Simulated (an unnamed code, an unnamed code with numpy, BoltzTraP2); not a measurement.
# Band extrema and thermoelectric coefficients of PbSe, part 3 of 4

Aim: where do the bands of PbSe have their extrema, how heavy are electrons and holes, and what Seebeck coefficient follows?

unnamed code; DFT LDA, scalar-relativistic, plane waves, PAW.

So far. Step 6 (Band mesh and path): The path shows a direct gap of 0.56 eV (valence top between Σ0 and Γ, conduction bottom between Σ0 and Γ). Step 9 (Effective masses): The refined gap is 0.552 eV, 259 meV under the value on the ground-state mesh, which misses an extremum. Spin–orbit coupling is left out, and with these heavy atoms it can move the edges and change the masses.

### 10. Boltzmann transport at constant relaxation time (continued)

Rigid bands, constant relaxation time; rows that the mesh does not resolve are left out. Transport, by row, the first 40 of 43 rows:

```
T (K)  doping (cm^-3, + holes)  mu - E_VBM (eV)  S x (uV/K)  S y (uV/K)  S z (uV/K)  sigma/tau x (1/(Ω m s))  sigma/tau y (1/(Ω m s))  sigma/tau z (1/(Ω m s))  kappa_e/tau x (W/(m K s))  kappa_e/tau y (W/(m K s))  kappa_e/tau z (W/(m K s))  S² sigma/tau x (W/(m K² s))  S² sigma/tau y (W/(m K² s))  S² sigma/tau z (W/(m K² s))  R_H, B along z (cm³/C)  Lorenz number (1e-8 V²/K²)  conductivity mass (m_e)  minority/majority carriers  mean S with tau ~ 1/DOS (uV/K)
  300                 -1.00e21           0.8975       -33.3       -49.5       -44.3                  5.21e19                  2.22e20                  6.44e19                    3.63e14                    1.49e15                    4.34e14                      5.79e10                      5.43e11                      1.26e11                -0.00476                        2.25                     0.25                    6.40e-18                           -28.9
  300                 -3.00e20           0.7854       -65.7      -100.4       -74.8                  2.50e19                  7.34e19                  2.54e19                    1.68e14                    4.84e14                    1.84e14                      1.08e11                      7.40e11                      1.42e11                 -0.0137                        2.25                    0.205                    1.60e-15                           -29.7
  300                 -1.00e20           0.7197       -99.8      -165.2      -103.7                  1.20e19                  2.29e19                  1.16e19                    8.08e13                    1.60e14                    8.42e13                      1.19e11                      6.24e11                      1.25e11                 -0.0393                        2.33                    0.182                    6.20e-14                           -10.4
  300                 -3.00e19           0.6655      -138.9      -230.5      -138.4                  4.96e18                  5.98e18                  4.84e18                    3.71e13                    5.70e13                    3.76e13                      9.57e10                      3.18e11                      9.27e10                  -0.146                        2.78                    0.161                    1.70e-12                            -0.1
  300                  1.00e17           0.1119         669       658.4       664.2                  2.64e16                  1.87e15                  2.51e16                    1.44e11                    1.19e10                    1.39e11                      1.18e10                       8.10e8                      1.11e10                    56.3                        1.85                    0.158                     6.20e-7                           576.4
  300                  1.00e18            0.052       471.1       461.2       466.5                  2.64e17                  1.86e16                  2.51e17                    1.44e12                    1.18e11                    1.39e12                      5.85e10                       3.96e9                      5.46e10                    5.63                        1.84                    0.159                     6.10e-9                             380
  300                  3.00e18           0.0226       377.6         369       373.2                  7.90e17                  5.54e16                  7.50e17                    4.31e12                    3.52e11                    4.14e12                      1.13e11                       7.54e9                      1.05e11                    1.87                        1.84                    0.159                    6.60e-10                           289.7
  300                  1.00e19          -0.0117       277.2       272.7       273.8                  2.62e18                  1.80e17                  2.48e18                    1.43e13                    1.15e12                    1.36e13                      2.02e11                      1.34e10                      1.86e11                    0.56                        1.83                     0.16                    5.20e-11                           199.2
  300                  1.00e20          -0.1046       107.7       119.4       107.1                  2.39e19                  1.64e18                  2.21e19                    1.45e14                    1.10e13                    1.36e14                      2.78e11                      2.34e10                      2.53e11                  0.0551                        2.04                    0.177                    1.40e-13                            58.5
  300                  3.00e20          -0.1855        55.9        72.2        61.1                  5.79e19                  4.53e18                  5.31e19                    3.87e14                    3.34e13                    3.80e14                      1.81e11                      2.36e10                      1.98e11                  0.0174                        2.31                    0.219                    2.10e-15                              14
  300                  1.00e21          -0.3019        43.3        68.1        56.5                  1.18e20                  1.26e19                  1.25e20                    8.97e14                    9.82e13                    9.58e14                      2.21e11                      5.86e10                      4.00e11                 0.00399                        2.55                    0.331                    7.00e-18                             -32
  600                 -1.00e21            0.888       -68.7       -87.5       -81.1                  5.01e19                  2.13e20                  6.18e19                    6.60e14                    2.46e15                    7.93e14                      2.37e11                      1.63e12                      4.07e11                 -0.0047                        2.01                     0.26                     1.40e-9                           -51.6
  600                 -3.00e20           0.7588      -121.2      -166.6        -137                  2.18e19                  6.92e19                  2.35e19                    2.62e14                    7.88e14                    3.05e14                      3.21e11                      1.92e12                      4.42e11                 -0.0144                        1.97                    0.221                     5.80e-8                           -48.3
  600                 -1.00e20           0.6761      -178.6      -248.1      -190.8                  9.35e18                  2.28e19                  9.60e18                    1.14e14                    2.76e14                    1.32e14                      2.98e11                      1.40e12                      3.49e11                 -0.0417                        2.08                    0.203                     8.60e-7                           -51.1
  600                 -3.00e19           0.6008      -250.2      -340.5        -259                  3.36e18                  6.64e18                  3.40e18                    4.40e13                    9.13e13                    5.03e13                      2.10e11                      7.70e11                      2.28e11                  -0.142                        2.31                    0.189                     1.20e-5                          -100.5
  600                 -1.00e19           0.5385      -326.4      -427.2      -333.6                  1.23e18                  2.18e18                  1.24e18                    1.71e13                    3.29e13                    1.93e13                      1.31e11                      3.98e11                      1.38e11                  -0.436                        2.49                    0.182                     1.20e-4                          -175.2
  600                 -3.00e18           0.4739      -417.8      -526.2      -424.5                  3.85e17                  6.50e17                  3.89e17                    6.56e12                    1.04e13                    7.20e12                      6.72e10                      1.80e11                      7.01e10                   -1.47                        2.83                    0.178                      0.0014                          -270.4
  600                 -1.00e18           0.4169      -481.8      -617.1        -490                  1.34e17                  2.19e17                  1.35e17                    5.34e12                    3.84e12                    5.43e12                      3.11e10                      8.33e10                      3.25e10                   -4.28                        4.99                    0.176                       0.013                          -358.1
  600                 -1.00e17           0.3258       -58.3      -720.4       -85.5                  3.90e16                  3.90e16                  3.83e16                    1.25e13                    2.38e12                    1.24e13                       1.33e8                      2.02e10                       2.80e8                   -13.5                        39.1                        -                        0.43                          -394.9
  600                  1.00e17           0.2821       420.1      -609.6       404.1                  4.75e16                  1.90e16                  4.54e16                    1.04e13                    3.88e12                    1.05e13                       8.38e9                       7.06e9                       7.42e9                   -6.74                          37                        -                        0.43                          -138.8
  600                  1.00e18           0.1911       558.2       356.7       560.6                  2.19e17                  1.89e16                  2.07e17                    4.51e12                    3.86e12                    4.64e12                      6.84e10                       2.40e9                      6.50e10                    4.24                        4.88                    0.192                       0.013                           429.1
  600                  3.00e18           0.1345       474.8       467.5       478.1                  6.45e17                  4.86e16                  6.08e17                    7.70e12                    2.09e12                    7.97e12                      1.45e11                      1.06e10                      1.39e11                    1.79                        2.27                    0.195                      0.0014                           389.7
  600                  1.00e19           0.0707       373.6       393.6       377.2                  2.13e18                  1.58e17                  2.01e18                    2.34e13                    2.72e12                    2.42e13                      2.97e11                      2.45e10                      2.85e11                   0.553                        1.96                    0.197                     1.30e-4                             295
  600                  3.00e19           0.0095       282.4       306.6       286.7                  6.26e18                  4.67e17                  5.89e18                    6.95e13                    7.00e12                    7.20e13                      4.99e11                      4.39e10                      4.84e11                   0.184                        1.96                    0.201                     1.30e-5                           206.4
  600                  1.00e20          -0.0668         190       218.7       196.4                  1.94e19                  1.50e18                  1.83e19                    2.29e14                    2.28e13                    2.38e14                      7.01e11                      7.19e10                      7.07e11                  0.0542                        2.08                    0.215                     8.80e-7                             116
  600                  3.00e20          -0.1542       123.9       157.9       134.8                  4.86e19                  4.18e18                  4.68e19                    6.44e14                    6.62e13                    6.70e14                      7.45e11                      1.04e11                      8.51e11                   0.017                        2.31                    0.255                     5.40e-8                            43.5
  600                  1.00e21          -0.2727        88.7       120.1       100.3                  1.09e20                  1.20e19                  1.16e20                    1.61e15                    1.76e14                    1.62e15                      8.58e11                      1.72e11                      1.17e12                 0.00398                         2.4                    0.357                     1.60e-9                           -15.9
  900                 -1.00e21           0.8712        -105      -115.9      -117.7                  4.83e19                  2.02e20                  6.01e19                    9.77e14                    3.08e15                    1.21e15                      5.33e11                      2.71e12                      8.32e11                -0.00462                        1.89                    0.273                     1.50e-6                           -68.3
  900                 -3.00e20           0.7195        -169        -207        -186                  1.90e19                  6.51e19                  2.15e19                    3.43e14                    9.66e14                    4.12e14                      5.43e11                      2.79e12                      7.44e11                 -0.0149                        1.81                     0.24                     3.60e-5                           -81.5
  900                 -1.00e20           0.6144      -239.8      -295.6      -256.3                  7.45e18                  2.19e19                  8.10e18                    1.40e14                    3.35e14                    1.66e14                      4.28e11                      1.91e12                      5.32e11                 -0.0438                         1.9                    0.226                     4.20e-4                            -116
  900                 -3.00e19           0.5131      -318.5        -395      -334.9                  2.48e18                  6.58e18                  2.66e18                    7.32e13                    1.07e14                    8.23e13                      2.52e11                      1.03e12                      2.98e11                  -0.144                        2.49                    0.218                      0.0052                          -188.1
  900                 -1.00e19           0.4284      -327.8      -481.7      -348.7                  9.55e17                  2.29e18                  1.01e18                    9.59e13                    4.56e13                    1.01e14                      1.03e11                      5.30e11                      1.23e11                  -0.383                        6.32                        -                       0.044                          -256.5
  900                 -3.00e18           0.3562      -103.3      -542.3      -134.3                  5.43e17                  9.25e17                  5.61e17                    1.50e14                    3.68e13                    1.58e14                       5.80e9                      2.72e11                      1.01e10                   -0.65                        18.9                        -                        0.28                          -260.2
  900                 -1.00e18           0.3243          86      -551.3        56.9                  5.20e17                  6.28e17                  5.26e17                    1.57e14                    4.24e13                    1.67e14                       3.84e9                      1.91e11                       1.70e9                  -0.632                        24.3                        -                        0.64                          -206.5
  900                 -1.00e17           0.3086       177.5      -546.3       152.4                  5.39e17                  5.23e17                  5.42e17                    1.52e14                    4.71e13                    1.63e14                      1.70e10                      1.56e11                      1.26e10                  -0.568                        25.1                        -                        0.96                          -160.7
  900                  1.00e17           0.3051       196.7        -544       172.6                  5.47e17                  5.03e17                  5.48e17                    1.50e14                    4.83e13                    1.61e14                      2.11e10                      1.49e11                      1.63e10                  -0.549                          25                        -                        0.96                          -148.6
  900                  1.00e18           0.2895       273.5        -527       254.9                  5.93e17                  4.24e17                  5.90e17                    1.40e14                    5.45e13                    1.51e14                      4.44e10                      1.18e11                      3.83e10                  -0.449                        23.9                        -                        0.64                           -87.8
  900                  3.00e18           0.2576       378.3      -447.9       370.8                  7.65e17                  3.13e17                  7.52e17                    1.14e14                    6.96e13                    1.24e14                      1.09e11                      6.28e10                      1.03e11                  -0.201                        18.7                        -                        0.28                            54.6
  900                  1.00e19           0.1856         422       -29.3       427.2                  1.70e18                  2.43e17                  1.65e18                    7.48e13                    8.66e13                    8.00e13                      3.02e11                       2.09e8                      3.01e11                   0.199                        7.48                        -                       0.045                           260.1
  900                  3.00e19           0.1013       356.5       301.9       364.6                  4.71e18                  4.40e17                  4.58e18                    9.96e13                    5.37e13                    1.02e14                      5.99e11                      4.01e10                      6.09e11                   0.156                        2.91                    0.262                      0.0052                           253.6
```

Mean of the diagonal. Table of Seebeck coefficient by p-type doping:

```
p-type doping (cm^-3)  300 K (μV/K)  600 K (μV/K)  900 K (μV/K)
               1.0e17           664          71.5         -58.2
               1.0e18           466           492           0.4
               3.0e18           373           473           100
               1.0e19           275           381           273
               3.0e19             -           292           341
               1.0e20           111           202           277
               3.0e20          63.1           139           205
               1.0e21            56           103           144
```

The density of states has structure finer than the step of the table below, so its rows give means over 0.1 eV, whole bins alone (the curve runs from -1.5 to 2.04 eV). Peaks (eV: height): -1.30: 4.76, -0.76: 3.71, -0.48: 3.63, 1.66: 2.23.

Density of states against energy, zero at the valence-band maximum; means over each step:

```
energy (eV)  density of states (states/eV/cell)
       -1.4                                4.41
       -1.3                                4.68
       -1.2                                4.44
       -1.1                                3.44
       -1.0                                2.89
       -0.9                                3.04
       -0.8                                3.45
       -0.7                                3.48
       -0.6                                2.76
       -0.5                                3.22
       -0.4                                2.43
       -0.3                                1.07
       -0.2                               0.364
       -0.1                               0.174
        0.0                              0.0157
        0.1                                   0
        0.2                                   0
        0.3                                   0
        0.4                                   0
        0.5                              5.0e-5
        0.6                              0.0105
        0.7                               0.138
        0.8                               0.496
        0.9                               0.901
        1.0                               0.933
        1.1                               0.950
        1.2                                1.18
        1.3                                1.41
        1.4                                1.63
        1.5                                1.88
        1.6                                2.03
        1.7                                2.06
        1.8                                1.94
        1.9                                1.92
```

The hot, lightly doped rows show conduction by both carriers. Its onset is set by the gap, which a semilocal level does not get right.

Settings: bands on 14×14×12 points, 2381 star functions (5 a point), sums on 88×88×77; no shift of the gap.

The thermal density-of-states mass of electrons, 0.16 mₑ, agrees with 0.16 mₑ from the curvature and the valley count.

(Part 3 of 4 ends here.)

Source: calculation with the unnamed code with numpy.

Wall times in the study that this comes from, which may hold more runs than are used here (unnamed code, LDA, PbSe, 4 atoms, cutoff 420 eV), all on 2 threads of AMD EPYC 9R45 (Zen 5), shared host:

| run | k-mesh | dense mesh | runs | wall time |
| --- | --- | --- | --- | --- |
| SCF | 4×4×4 | – | 1 | 0.8 s |
| cell relaxation | 8×8×6 | – | 3 | 5.5 to 21 s each |
| SCF | 8×8×6 | – | 1 | 5.1 s |
| SCF, dense-mesh levels and bands, from a saved state | 8×8×6 | 14×14×12 | 1 | 11 s |
| SCF and states at listed k-points, from a saved state | 8×8×6 | – | 3 | 4.5 to 7.7 s each |

[Launcher and loader lines and one remark on files are left out of these logs.]

[Logs are printed without paths, hosts, clocks, repeated set-up lines and the standing remarks that a program may print on its own settings, such as how far it seeks lower states.]

[Hosts, paths, dates, database ids (printed as entryN), source tags and the programs' standing remarks are cut or masked in the printed files.]
